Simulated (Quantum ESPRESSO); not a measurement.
# NaF (Fm-3m): phonons against volume, part 4 of 8

Wanted: mode Grüneisen parameters of NaF and a free-energy fit over volumes.

Experimental results on record:
- volume expansion coefficient 95.1 1e-6/K and heat capacity C_P per formula unit 46.9 J/mol/K near room temperature (given in “High-Throughput Prediction of Finite-Temperature Properties using the Quasi-Harmonic Approximation”, 2016, arXiv:1603.06924)
- volume expansion coefficient 102.6 1e-6/K near room temperature (given in “Descriptors for thermal expansion in solids”, 2017, arXiv:1701.03966)

Quantum ESPRESSO 7.5; DFT PBEsol, scalar-relativistic, plane waves, PseudoDojo norm-conserving pseudopotentials.

So far. Step 3 (Relaxation): After the last step pw.x solved the final cell once more on a basis chosen for it, which moves the energy without moving the atoms. Step 4 (Self-consistent run): On a basis chosen for the relaxed cell the pressure is 0.002 GPa, small enough for phonons.

## (5) Zone-centre response

In a polar crystal the Born charges and ε∞ give the long-range dipole term that a finite supercell misses.

The input, ph.in:

```
phonons
&INPUTPH
  prefix = 'x'
  outdir = './tmp'
  fildyn = 'x.dyn'
  tr2_ph = 1.0d-18
  epsil  = .true.
/
0.000000000 0.000000000 0.000000000
```

The input, scf.in:

```
&CONTROL
  calculation = 'scf'
  prefix      = 'x'
  outdir      = './tmp'
  pseudo_dir  = './pseudo'
  tprnfor     = .true.
  tstress     = .true.
/
&SYSTEM
  ibrav       = 0
  nat         = 2
  ntyp        = 2
  ecutwfc     = 88.0
  occupations = 'fixed'
  nbnd        = 10
/
&ELECTRONS
  conv_thr         = 1.0d-12
  mixing_beta      = 0.7
  electron_maxstep = 100
/
ATOMIC_SPECIES
 Na     22.9898  Na.upf
 F      18.9984  F.upf
CELL_PARAMETERS angstrom
     0.000000000    2.314053226    2.314053226
     2.314053226    0.000000000    2.314053226
     2.314053226    2.314053226    0.000000000
ATOMIC_POSITIONS crystal
 Na     0.000000000   0.000000000   0.000000000
 F      0.500000000   0.500000000   0.500000000
K_POINTS automatic
 8 8 8 0 0 0
```

Command:

```bash
OMP_NUM_THREADS=1 mpirun -n 8 ph.x -nk 8 -in ph.in > ph.out
```

Output:

```text
[banner, memory and clock lines left out]
Program PHONON v.7.5

     ./tmp/x.save/

     IMPORTANT: XC functional enforced from input :
     Exchange-correlation= PBESOL
                           (   1   4  10   8   0   0   0)
     Any further DFT definition will be discarded
     Please, verify this is what you really want

     G-vector sticks info

     Reading collected, re-writing distributed wavefunctions in ./tmp/

     Number and degeneracy of irreps per q-point
       N         xq(1)         xq(2)         xq(3)   N irreps
       1   0.000000000   0.000000000   0.000000000       2
        3   3

     Calculation of q =    0.0000000   0.0000000   0.0000000

     phonons

     bravais-lattice index     =            0
     lattice parameter (alat)  =       6.1843  a.u.
     unit-cell volume          =     167.2425 (a.u.)^3
     number of atoms/cell      =            2
     number of atomic types    =            2
     kinetic-energy cut-off    =      88.0000  Ry
     charge density cut-off    =     352.0000  Ry
     convergence threshold     =      1.0E-18
     beta                      =       0.7000
     number of iterations used =            4
     Exchange-correlation= PBESOL
                           (   1   4  10   8   0   0   0)

     celldm(1)=    6.18425  celldm(2)=    0.00000  celldm(3)=    0.00000
     celldm(4)=    0.00000  celldm(5)=    0.00000  celldm(6)=    0.00000

     crystal axes: (cart. coord. in units of alat)
               a(1) = (  0.0000  0.7071  0.7071 )
               a(2) = (  0.7071  0.0000  0.7071 )
               a(3) = (  0.7071  0.7071  0.0000 )

     reciprocal axes: (cart. coord. in units 2 pi/alat)
               b(1) = ( -0.7071  0.7071  0.7071 )
               b(2) = (  0.7071 -0.7071  0.7071 )
               b(3) = (  0.7071  0.7071 -0.7071 )

     Atoms inside the unit cell:

     Cartesian axes

     site n.  atom      mass           positions (alat units)
        1  Na     22.9898   tau(    1) = (    0.00000    0.00000    0.00000  )
        2  F      18.9984   tau(    2) = (    0.70711    0.70711    0.70711  )

     Computing dynamical matrix for
                    q = (   0.0000000   0.0000000   0.0000000 )

     49 Sym.Ops. (with q -> -q+G )

     G cutoff =  341.0023  (  18643 G-vectors)     FFT grid: ( 40, 40, 40)
     number of k points=    29
                       cart. coord. in units 2pi/alat
        k(    1) = (   0.0000000   0.0000000   0.0000000), wk =   0.0039062
        k(    2) = (   0.0883883   0.0883883  -0.0883883), wk =   0.0312500
        k(    3) = (   0.1767767   0.1767767  -0.1767767), wk =   0.0312500
        k(    4) = (   0.2651650   0.2651650  -0.2651650), wk =   0.0312500
        k(    5) = (  -0.3535534  -0.3535534   0.3535534), wk =   0.0156250
        k(    6) = (   0.1767767   0.0000000   0.0000000), wk =   0.0234375
        k(    7) = (   0.2651650   0.0883883  -0.0883883), wk =   0.0937500
        k(    8) = (   0.3535534   0.1767767  -0.1767767), wk =   0.0937500
        k(    9) = (  -0.2651650  -0.4419417   0.4419417), wk =   0.0937500
        k(   10) = (  -0.1767767  -0.3535534   0.3535534), wk =   0.0937500
        k(   11) = (  -0.0883883  -0.2651650   0.2651650), wk =   0.0937500
        k(   12) = (   0.0000000  -0.1767767   0.1767767), wk =   0.0468750
        k(   13) = (   0.3535534   0.0000000   0.0000000), wk =   0.0234375
        k(   14) = (   0.4419417   0.0883883  -0.0883883), wk =   0.0937500
        k(   15) = (  -0.1767767  -0.5303301   0.5303301), wk =   0.0937500
        k(   16) = (  -0.0883883  -0.4419417   0.4419417), wk =   0.0937500
[...]
k(   22) = (   0.3535534   0.1767767   0.0000000), wk =   0.0937500
        k(   23) = (  -0.2651650  -0.4419417   0.6187184), wk =   0.1875000
        k(   24) = (  -0.1767767  -0.3535534   0.5303301), wk =   0.0937500
        k(   25) = (  -0.1767767  -0.5303301   0.7071068), wk =   0.0937500
        k(   26) = (  -0.0883883  -0.4419417   0.6187184), wk =   0.1875000
        k(   27) = (   0.0000000  -0.3535534   0.5303301), wk =   0.0937500
        k(   28) = (  -0.7071068   0.1767767  -0.0000000), wk =   0.0468750
        k(   29) = (  -0.7071068   0.3535534   0.0000000), wk =   0.0234375

     PseudoPot. # 1 for Na read from file:
     ./pseudo/Na.upf
     Pseudo is Norm-conserving, Zval =  9.0
     Using radial grid of 2016 points,  4 beta functions with:
                l(1) =   0
                l(2) =   0
                l(3) =   1
                l(4) =   1

     PseudoPot. # 2 for F  read from file:
     ./pseudo/F.upf
     Pseudo is Norm-conserving + core correction, Zval =  7.0
     Using radial grid of  832 points,  5 beta functions with:
                l(1) =   0
                l(2) =   0
                l(3) =   1
                l(4) =   1
                l(5) =   2

     Mode symmetry, O_h (m-3m)  point group:

     Electric field:
     Dielectric constant
     Born effective charges as d Force / d E

     Atomic displacements:
     There are    2 irreducible representations

     Representation     1      3 modes -  To be done

     Representation     2      3 modes -  To be done

     Alpha used in Ewald sum =   2.8000

     Electric Fields Calculation

      thresh= 1.000E-02 alpha_mix =  0.700 |ddv_scf|^2 =  1.827E-08

      thresh= 1.352E-05 alpha_mix =  0.700 |ddv_scf|^2 =  1.585E-09

      thresh= 3.981E-06 alpha_mix =  0.700 |ddv_scf|^2 =  3.303E-11

      thresh= 5.747E-07 alpha_mix =  0.700 |ddv_scf|^2 =  3.032E-13

      thresh= 5.507E-08 alpha_mix =  0.700 |ddv_scf|^2 =  1.407E-15

      thresh= 3.751E-09 alpha_mix =  0.700 |ddv_scf|^2 =  5.029E-17

      thresh= 7.092E-10 alpha_mix =  0.700 |ddv_scf|^2 =  2.614E-19

     End of electric fields calculation

          Dielectric constant in cartesian axis

          (       1.895422637       0.000000000      -0.000000000 )
          (       0.000000000       1.895422637       0.000000000 )
          (      -0.000000000       0.000000000       1.895422637 )

          Effective charges (d Force / dE) in cartesian axis without acoustic sum rule applied (asr)

           atom    1  Na    Mean Z*:        1.01349
      Ex  (        1.01349        0.00000        0.00000 )
      Ey  (        0.00000        1.01349        0.00000 )
      Ez  (        0.00000        0.00000        1.01349 )
           atom    2  F     Mean Z*:       -1.01270
      Ex  (       -1.01270        0.00000        0.00000 )
      Ey  (        0.00000       -1.01270        0.00000 )
      Ez  (        0.00000        0.00000       -1.01270 )

          Effective charges Sum: Mean:        0.00079
              0.00079        0.00000        0.00000
              0.00000        0.00079        0.00000
              0.00000        0.00000        0.00079

          Effective charges (d Force / dE) in cartesian axis with asr applied:
           atom    1  Na    Mean Z*:        1.01309
      E*x (        1.01309        0.00000        0.00000 )
      E*y (        0.00000        1.01309        0.00000 )
      E*z (        0.00000        0.00000        1.01309 )
           atom    2  F     Mean Z*:       -1.01309
      E*x (       -1.01309       -0.00000       -0.00000 )
      E*y (       -0.00000       -1.01309       -0.00000 )
      E*z (       -0.00000       -0.00000       -1.01309 )

     Representation #   1 modes #   1   2   3

     Self-consistent Calculation

      thresh= 1.000E-02 alpha_mix =  0.700 |ddv_scf|^2 =  1.116E-06

      thresh= 1.057E-04 alpha_mix =  0.700 |ddv_scf|^2 =  1.497E-09

      thresh= 3.869E-06 alpha_mix =  0.700 |ddv_scf|^2 =  6.149E-11

      thresh= 7.842E-07 alpha_mix =  0.700 |ddv_scf|^2 =  8.513E-13

      thresh= 9.226E-08 alpha_mix =  0.700 |ddv_scf|^2 =  7.711E-15

      thresh= 8.781E-09 alpha_mix =  0.700 |ddv_scf|^2 =  2.510E-16

      thresh= 1.584E-09 alpha_mix =  0.700 |ddv_scf|^2 =  1.170E-18

      thresh= 1.082E-10 alpha_mix =  0.700 |ddv_scf|^2 =  5.401E-20

     End of self-consistent calculation

     Convergence has been achieved

     Representation #   2 modes #   4   5   6

     Self-consistent Calculation

      thresh= 1.000E-02 alpha_mix =  0.700 |ddv_scf|^2 =  1.958E-06

      thresh= 1.399E-04 alpha_mix =  0.700 |ddv_scf|^2 =  1.001E-08

      thresh= 1.001E-05 alpha_mix =  0.700 |ddv_scf|^2 =  1.889E-10

      thresh= 1.374E-06 alpha_mix =  0.700 |ddv_scf|^2 =  6.478E-12

      thresh= 2.545E-07 alpha_mix =  0.700 |ddv_scf|^2 =  4.695E-14

      thresh= 2.167E-08 alpha_mix =  0.700 |ddv_scf|^2 =  1.093E-16

      thresh= 1.046E-09 alpha_mix =  0.700 |ddv_scf|^2 =  1.075E-17

      thresh= 3.278E-10 alpha_mix =  0.700 |ddv_scf|^2 =  1.770E-20

     End of self-consistent calculation

     Convergence has been achieved

     Number of q in the star =    1
     List of q in the star:
          1   0.000000000   0.000000000   0.000000000

          Dielectric constant in cartesian axis

          (       1.895422637       0.000000000      -0.000000000 )
          (       0.000000000       1.895422637       0.000000000 )
          (      -0.000000000       0.000000000       1.895422637 )

          Effective charges (d Force / dE) in cartesian axis without acoustic sum rule applied (asr)

           atom    1  Na    Mean Z*:        1.01349
      Ex  (        1.01349        0.00000        0.00000 )
      Ey  (        0.00000        1.01349        0.00000 )
      Ez  (        0.00000        0.00000        1.01349 )
           atom    2  F     Mean Z*:       -1.01270
      Ex  (       -1.01270        0.00000        0.00000 )
      Ey  (        0.00000       -1.01270        0.00000 )
      Ez  (        0.00000        0.00000       -1.01270 )

          Effective charges Sum: Mean:        0.00079
              0.00079        0.00000        0.00000
              0.00000        0.00079        0.00000
              0.00000        0.00000        0.00079

          Effective charges (d Force / dE) in cartesian axis with asr applied:
           atom    1  Na    Mean Z*:        1.01309
      E*x (        1.01309        0.00000        0.00000 )
      E*y (        0.00000        1.01309        0.00000 )
      E*z (        0.00000        0.00000        1.01309 )
           atom    2  F     Mean Z*:       -1.01309
      E*x (       -1.01309       -0.00000       -0.00000 )
      E*y (       -0.00000       -1.01309       -0.00000 )
      E*z (       -0.00000       -0.00000       -1.01309 )

     Diagonalizing the dynamical matrix

     q = (    0.000000000   0.000000000   0.000000000 )

 **************************************************************************
     freq (    1) =       0.952564 [THz] =      31.774112 [cm-1]
     freq (    2) =       0.952564 [THz] =      31.774112 [cm-1]
     freq (    3) =       0.952564 [THz] =      31.774112 [cm-1]
     freq (    4) =       7.261702 [THz] =     242.224306 [cm-1]
     freq (    5) =       7.261702 [THz] =     242.224306 [cm-1]
     freq (    6) =       7.261702 [THz] =     242.224306 [cm-1]
 **************************************************************************

     Mode symmetry, O_h (m-3m)  point group:

     freq (   1-   3) =         31.8  [cm-1]   --> T_1u G_15  G_4- I
     freq (   4-   6) =        242.2  [cm-1]   --> T_1u G_15  G_4- I
```

The job ended after 43 s (8 MPI ranks of Intel Xeon Platinum 8259CL at 2.50GHz (Skylake/Cascade Lake), shared host).

Numbers from this step:

```
Γ frequencies : 31.77, 31.77, 31.77, 242.2, 242.2, 242.2 cm⁻¹ (negative: imaginary)
Γ symmetry    : T_1u G_15 G_4- I, T_1u G_15 G_4- I, T_1u G_15 G_4- I, T_1u G_15 G_4- I, T_1u G_15 G_4- I, T_1u G_15 G_4- I
```

ε∞:

```
1.90 0.00 0.00
0.00 1.90 0.00
0.00 0.00 1.90
```

Born charge (rows field, columns displacement), before the sum rule (e), principal values of the symmetric part by kind of site:

| atom | atoms with these values | low | middle | high | mean |
| --- | --- | --- | --- | --- | --- |
| Na1 | 1 | 1.01 | 1.01 | 1.01 | 1.01 |
| F2 | 1 | -1.01 | -1.01 | -1.01 | -1.01 |

In full for F2:

```
-1.01  0.00  0.00
 0.00 -1.01  0.00
 0.00  0.00 -1.01
```

The Born charges sum to zero within 7.9e-4 e; the rest is removed before use. Acoustic frequencies in this log differ from zero by the error of the sum rule, which ph.x does not impose. This version of ph.x has a suspected fault in its gradient-corrected response, so the tensors carry some doubt.

[end of part 4 of 8]

[Logs are printed without paths, hosts, clocks, repeated set-up lines and the standing remarks that a program may print on its own settings, such as how far it seeks lower states.]

[Hosts, paths, dates, database ids (printed as entryN), source tags and the programs' standing remarks are cut or masked in the printed files.]

[A step with changed settings may run another functional than the one named; its input shows which.]

[Pressures of single members of a volume series are the stress at the run's cutoff; with an incomplete basis they can lie off −dE/dV of the same runs, and they are not shown converged.]
